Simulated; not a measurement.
The system is Cs2MnCl4, space group I4/mmm.

The structure is tetragonal, space group I4/mmm (No. 139). Conventional cell: a = 5.140 Å, b = 5.140 Å, c = 16.991 Å, α = 90.00°, β = 90.00°, γ = 90.00°. Nearest to Cs lie 9 Cl at 3.54 to 3.64 Å. Nearest to Mn lie 6 Cl at 2.52 to 2.57 Å. Nearest to Cl lie 1 Mn at 2.52 Å and 5 Cs at 3.54 to 3.64 Å. Nearest to Cl lie 2 Mn at 2.57 Å and 4 Cs at 3.54 Å. Farther neighbours and most contacts between anions are not listed.

```xyz
7
Lattice="-2.5701 2.5701 8.4953 2.5701 -2.5701 8.4953 2.5701 2.5701 -8.4953" Properties=species:S:1:pos:R:3 pbc="T T T"
Cs    0.0000    0.0000    6.0623
Cs    0.0000    0.0000   10.9283
Mn    0.0000    0.0000    0.0000
Cl    0.0000    0.0000    2.5234
Cl    0.0000    0.0000   14.4672
Cl    0.0000    2.5701    0.0000
Cl    2.5701    0.0000    0.0000
```

Method: PBEsol with U = 3.2 eV on Mn d; plane-wave spin-polarised DFT, collinear, default PAW files, self-consistent single point. Settings: cutoff 420 eV, 6×6×6 k-mesh, Fermi-Dirac occupations, smearing width 0.1 eV, search for lower states off, initial order ferro +, supercell matrix ([1, 0, 0], [0, 1, 0], [0, 0, 1]), start orbitals matrices of the lowest run, PAW set soft 2, starting moments 0 0 4.5 0 0 0 0 μB. The run is spin-polarised. Functional: PBEsol with U = 3.2 eV on Mn d. The cell is a computed entry of a database, at its computed volume; whether it is the phase that this substance takes at low temperature was not checked, so the results belong to this structure alone. The program's own search for lower states was off in the run that this rests on.

Q: What does the calculation give for the site moment?

The site moments add up to 4.59 μB, near the cell's 5.00 μB; the rest lies between the atoms. Symmetry leaves 4 kinds of site among the 7 atoms, and equivalent atoms carry values of equal size. Of the site moment by atom, the largest in size is 4.46 μB, on Mn3.

Site moment by atom:

```csv
atom,site moment (μB)
Cs1,0.00
Cs2,0.00
Mn3,4.46
Cl4,0.02
Cl5,0.02
Cl6,0.04
Cl7,0.04
```

Run time: 9.2 s on 4 threads of Intel Xeon Platinum 8375C at 2.90GHz (Ice Lake), shared host (SCF, PBEsol+U, spin-polarised, Cs2MnCl4, 7 atoms, k-mesh 6×6×6, cutoff 420 eV).

[Logs and program files are shortened in this print: banners, set-up blocks, solver, clock and traceback lines can be left out without a mark of their own.]

[Logs are printed without paths, hosts, clocks, repeated set-up lines and the standing remarks that a program may print on its own settings, such as how far it seeks lower states.]

[Hosts, paths, dates, database ids (printed as entryN), source tags and the programs' standing remarks are cut or masked in the printed files.]

[Where a cell is said to come from a database of computed structures, the database is the Materials Project.]
